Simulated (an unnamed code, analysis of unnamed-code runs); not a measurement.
# V_Ga in monolayer GaS: energy, spin and levels, part 2 of 2

We look for the structure, spin, formation energy and gap states of neutral V_Ga in monolayer GaS. Model: a cell of 64 host atoms with 1 Ga taken out.

unnamed code; plane-wave PAW DFT, PBEsol; supercells relaxed in a periodic cell with vacuum, the primitive cell and the final single points with the Coulomb interaction cut along the normal.

So far. Step 4 (Band edges against the vacuum level): The band edges were searched for over the zone, on the density of this mesh. The valence top lies 6.23 eV and the conduction bottom 3.72 eV below the vacuum level: a gap of 2.52 eV.

## Step 5: Relaxing the neutral defect (continued)

Level of this step: plane-wave PAW DFT, PBEsol, fully periodic cell with vacuum; relaxation of a defect in a monolayer at fixed charge, a uniform background where charged; PAW set soft_1 (unnamed code).

All neutral relaxations:

```csv
moment (μB),filling,outcome,structures computed,largest displacement from the input (Å),added thickness (Å),time
1,fixed,not converged,2,-,-,20 s
1,smeared,converged,13,1.20,0.12,44 s
```

With the common shift of the atoms taken out, the largest displacement is 1.20 Å, and the sheet with its defect is 0.12 Å thicker than the perfect one.

## Step 6: Energies and states on the vacuum scale

Single points with the cut-off give energies without the images along the normal, and levels against the vacuum; the images in the plane remain.

The cell differs from the one that the last finished run ended in (c 19.000 → 36.000 Å).

The input, q0_M1.point.pbesol/input.yaml:

```yaml
crystal:
  lattice:
    - [14.30333315, -1.15e-06, 0.0]
    - [-7.15166558, 12.38705044, 0.0]
    - [0.0, 0.0, 36.0]
  atoms:
    - { symbol: Ga, position: [0.1667781, 0.08379489, 0.46761269] }
    - { symbol: Ga, position: [0.16657503, 0.08329415, 0.53533413] }
[... 21 atom lines left out ...]
    - { symbol: S, position: [0.34201913, 0.43395121, 0.54874651] }
    - { symbol: Ga, position: [0.41651727, 0.58328879, 0.50040421] }
    - { symbol: S, position: [0.26712515, 0.50881377, 0.45211042] }
[... 15 atom lines left out ...]
    - { symbol: S, position: [0.49116572, 0.50862103, 0.4520154] }
    - { symbol: S, position: [0.56586103, 0.65784513, 0.54872863] }
[... 2 atom lines left out ...]
    - { symbol: S, position: [0.49100391, 0.73265804, 0.45208974] }
[... 16 atom lines left out ...]
    - { symbol: S, position: [0.83436016, 0.91717719, 0.56584686] }
  periodic: [true, true, false]
basis:
  ecutwfc: 420
  xc_grid: 2
hamiltonian:
  xc: pbesol
  pseudopotentials: { kind: paw, paw: { folder: soft_1 }, xc_functional: pbe }
kpoints:
  mp_grid: { grid: [2, 2, 1] }
magnetization:
  spin_polarized: true
  initial_magnetization: 1
  spin_locking: { lock_magnetization: hard }
scf:
  occupations: { method: fermi_dirac, width: 0.01 }
  max_iter: 100
output:
  forces: true
  eigenvalues: true
  eigenstates: { localisation: true }
  populations: true
checkpoint:
  write: "../q0_M1.point.pbesol.run"
  compress: false
  write_wavefunctions: false
  write_every: 100000
```

Launch:

```bash
$ dft run input.yaml --threads 32 --pin off --max-ram 84787MiB --backend cuda --events-out ev --progress --plain --runs-dir out --max-vram 78GiB
```

Log:

```text
[...]
Crystal: 63 atoms, lattice volume = 6378.340 Å³
Basis set: ecut = 420 eV, 124483 PW (Γ), exchange–correlation on 192×192×486 points (8 copies of the dense FFT grid, shifted against one another)
Bands: 361, of which v1, the nominal top of the filled ones, is band 298 counted from 1 (297 counted from 0)
[...]
k-points: 4
[...]
spin=Collinear: Resta preconditioning applied to the charge; magnetization (m = ρ↑ − ρ↓) channel mixes plain (no charge-response kernel on spin).
SCF iter   2: F=—  HF=-144396.105832 eV  |F-HF|=—  |Δ(HF+E_count)|=    5.27e0  Δρ=6.52e-3 (↑6.35e-3 ↓6.52e-3)  dr2=7.34e0  dr2_m=1.17e-2  M=1.000 μB ∫|m|=1.019 μB  β_m=0.44  ethr=3.10e-3  ⟨swp⟩=3.0  H [...]
[...]
SCF iter   6: F=—  HF=-144394.870654 eV  |F-HF|=—  |Δ(HF+E_count)|=   2.39e-2  Δρ=1.03e-4 (↑9.80e-5 ↓1.03e-4)  dr2=2.83e-3  dr2_m=1.49e-5  M=1.000 μB ∫|m|=1.053 μB  β_m=0.47  ethr=2.13e-5  ⟨swp⟩=4.9   [...]
[...]
SCF iter  12: F=—  HF=-144394.872406 eV  |F-HF|=—  |Δ(HF+E_count)|=   1.92e-6  Δρ=1.74e-6 (↑1.38e-6 ↓1.74e-6)  dr2=2.10e-6  dr2_m=1.92e-8  M=1.000 μB ∫|m|=1.055 μB  β_m=0.41  ethr=7.08e-10  ⟨swp⟩=2.8  [...]
[...]
SCF 1 converged in 14 iterations: F = -144394.872406 eV  dr2 = 1.69e-8
[...]
SCF converged after 14 iterations
[...]
--- Löwdin populations: 63 sites ---
[...]
spilling = 0.003673 (of n_electrons = 595.000000)
[...]
```

Run time: 22 s. Hardware: 1 × NVIDIA GB200 with 32 threads of Arm Neoverse V2, shared host; peak memory 10 GiB; 4.7 min of CPU time.

With the cut-off the largest force on the relaxed structure is 0.009 eV/Å, so the structure stays at rest.

States next to the filling edge at the first k-point, on the run's own zero (eigenstates.tsv). The participation number counts the atoms that a state is spread over, of 63; bands count from 0.

```
spin  band  energy (eV)  occupation  participation  largest share on  share
down   291       -6.445        1.00           36.7               S54   0.06
down   292       -6.323        1.00           27.6               S16   0.09
down   293       -6.250        1.00           38.0               S11   0.05
down   294       -6.247        1.00           41.9               S42   0.05
down   295       -6.236        1.00           34.2               S23   0.05
down   296       -5.854        0.31           24.7               S27   0.08
down   297       -5.847        0.18           24.6               S43   0.07
down   298       -4.101        0.00            9.1              Ga25   0.27
down   299       -3.661        0.00           60.7               S30   0.02
down   300       -3.494        0.00           55.8                S3   0.03
down   301       -3.493        0.00           56.1               S55   0.03
  up   292       -6.330        1.00           27.5               S16   0.08
  up   293       -6.290        1.00           41.0               S30   0.05
  up   294       -6.288        1.00           37.9               S20   0.05
  up   295       -6.286        1.00           31.2               S63   0.06
  up   296       -5.925        1.00           25.1               S27   0.08
  up   297       -5.924        1.00           25.1               S43   0.06
  up   298       -4.117        0.00            9.0              Ga25   0.27
  up   299       -3.675        0.00           60.4               S30   0.02
  up   300       -3.505        0.00           55.8                S3   0.03
  up   301       -3.504        0.00           56.3               S55   0.03
  up   302       -3.501        0.00           55.3               S54   0.03
```

The atoms' spheres hold 0.55 of the 1 μB, none over 0.04 μB.

Formation energy from total energies, with Ga (alpha-Ga (Cmce)) as references:

```
total moment (μB)  formation energy (eV)
                1                   2.59
```

At the limits that the elements set: 2.59 eV (Ga-rich) and 1.27 eV (S-rich); other compounds of these elements are not counted.

## Step 7: Results

```yaml
valence_top_of_the_perfect_sheet_below_vacuum: 6.23 eV
gap_of_the_perfect_sheet_pbesol: 2.52 eV
largest_displacement_common_shift_taken_out: 1.20 Å
atoms_nearest_to_the_centre: Ga 1.23, S 1.92, S 1.92, S 1.92, S 3.50, S 3.50, S 3.50 Å
formation_energy_elements_as_references_pbesol: 2.59 eV
moment_of_the_lowest_state_among_those_obtained: 1 μB
```

Under PBEsol the neutral defect costs 2.59 eV against the perfect sheet and the elements' reference phases, with the moment held at 1 μB, the only one obtained. What this leaves open: the images lie 14.3 Å apart in the plane; semilocal functionals make the gap too small and spread bound carriers; Kohn–Sham levels are not transition levels, and excitons, strong in sheets, are left out; a free-standing sheet, no substrate.

[Logs are printed without paths, hosts, clocks, repeated set-up lines and the standing remarks that a program may print on its own settings, such as how far it seeks lower states.]

[Hosts, paths, dates, database ids (printed as entryN), source tags and the programs' standing remarks are cut or masked in the printed files.]

[Maps of the electrostatic potential energy from the unnamed code leave out the sawtooth potential of an applied field or a dipole correction, so their vacuum need not be flat.]
